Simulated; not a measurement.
# SnS, mode at q = (0, -0.5, -0.5) of 120.4i cm⁻¹, pattern of space group no. 31: energy from the parent against largest atomic shift, fitted and tested on a withheld row

System: SnS, mode at q = (0, -0.5, -0.5) of 120.4i cm⁻¹, pattern of space group no. 31, 2 Sn and 2 S in the cell. Cell as run: a = 4.539, b = 4.539, c = 6.419 Å, angles 90.0, 90.0, 90.0°, 4 atoms. From the study “What SnS (F-43m) distorts into”.

Method: DFT PBEsol, scalar-relativistic, plane waves, PAW; PAW set soft_1. Settings shared by all rows: cutoff 420 eV, Methfessel-Paxton occupations, smearing width 0.2 eV. Each path keeps the symmetry of its pattern, so a lower phase may lie along a pattern not tried. Spin-orbit coupling is left out, which can matter for the heavy elements here. A phonon run warned that its eigensolver left some bands unconverged in a pass.

Computed values, one withheld:

| largest atomic shift (Å) | energy from the parent (meV/atom) |
| --- | --- |
| 0 | 0.00 |
| 0.04 | -0.68 |
| 0.08 | -2.66 |
| 0.14 | -7.57 |
| 0.22 | -15.71 |
| 0.32 | ? |
| 0.45 | -19.16 |
| 0.6 | 23.35 |

Q: Fit the rows given and predict the energy from the parent at largest atomic shift = 0.32 Å.

**Law.** Measured from the parent, where it is zero, the energy is expanded in even powers of the amplitude, as for a mode whose two signs are alike. In symbols, E = c2 u² + c4 u⁴ + c6 u⁶, with energy from the parent in meV/atom.

**Fit.** Least squares on 6 rows gives c2 = -415.008, c4 = 1903.03 and c6 = -1583.52.

| largest atomic shift (Å) | computed | fit | computed − fit |
| --- | --- | --- | --- |
| 0.04 | -0.68 | -0.659 | -0.021 |
| 0.08 | -2.66 | -2.579 | -0.081 |
| 0.14 | -7.57 | -7.415 | -0.155 |
| 0.22 | -15.71 | -15.808 | 0.098 |
| 0.45 | -19.16 | -19.152 | -0.008 |
| 0.6 | 23.35 | 23.349 | 0.001 |

The quadratic term is negative, so the parent is unstable along this mode; the fit's minimum lies at u = 0.361 Å, 25.3 meV/atom down.

**Prediction.** At largest atomic shift = 0.32 Å the law predicts -24.242 meV/atom. The computed value is -23.32 meV/atom, 0.922 above the prediction (3.8 % of it). The row lies between fitted rows, so this is an interpolation. The miss is 11 times the rms residual of the fit, 0.082.

So the prediction fails: the law follows the fitted rows but not this one.

Wall times in the study that this comes from, which may hold more runs than are used here (PBEsol, SnS, cutoff 420 eV), all on 4 threads of AMD EPYC 9B45 (Zen 5), shared host:

| run | atoms | k-mesh | q-mesh | runs | wall time |
| --- | --- | --- | --- | --- | --- |
| SCF | 2 | 6×6×6 | – | 1 | 1 s |
| cell relaxation | 2 | 10×10×10 | – | 1 | 1.9 s |
| cell relaxation | 2 | 12×12×12 | – | 2 | 1.8 to 1.9 s each |
| DFPT phonons | 2 | 12×12×12 | – | 1 | 4.3 s |
| DFPT phonons | 2 | 12×12×12 | 4×4×4 | 3 | 99 s to 1.9 min each |
| SCF | 2 | 12×12×12 | – | 2 | 0.65 to 0.68 s each |
| SCF | 4 | 10×10×8 | – | 8 | 2.4 to 4.1 s each |

[Hosts, paths, dates, database ids (printed as entryN), source tags and the programs' standing remarks are cut or masked in the printed files.]
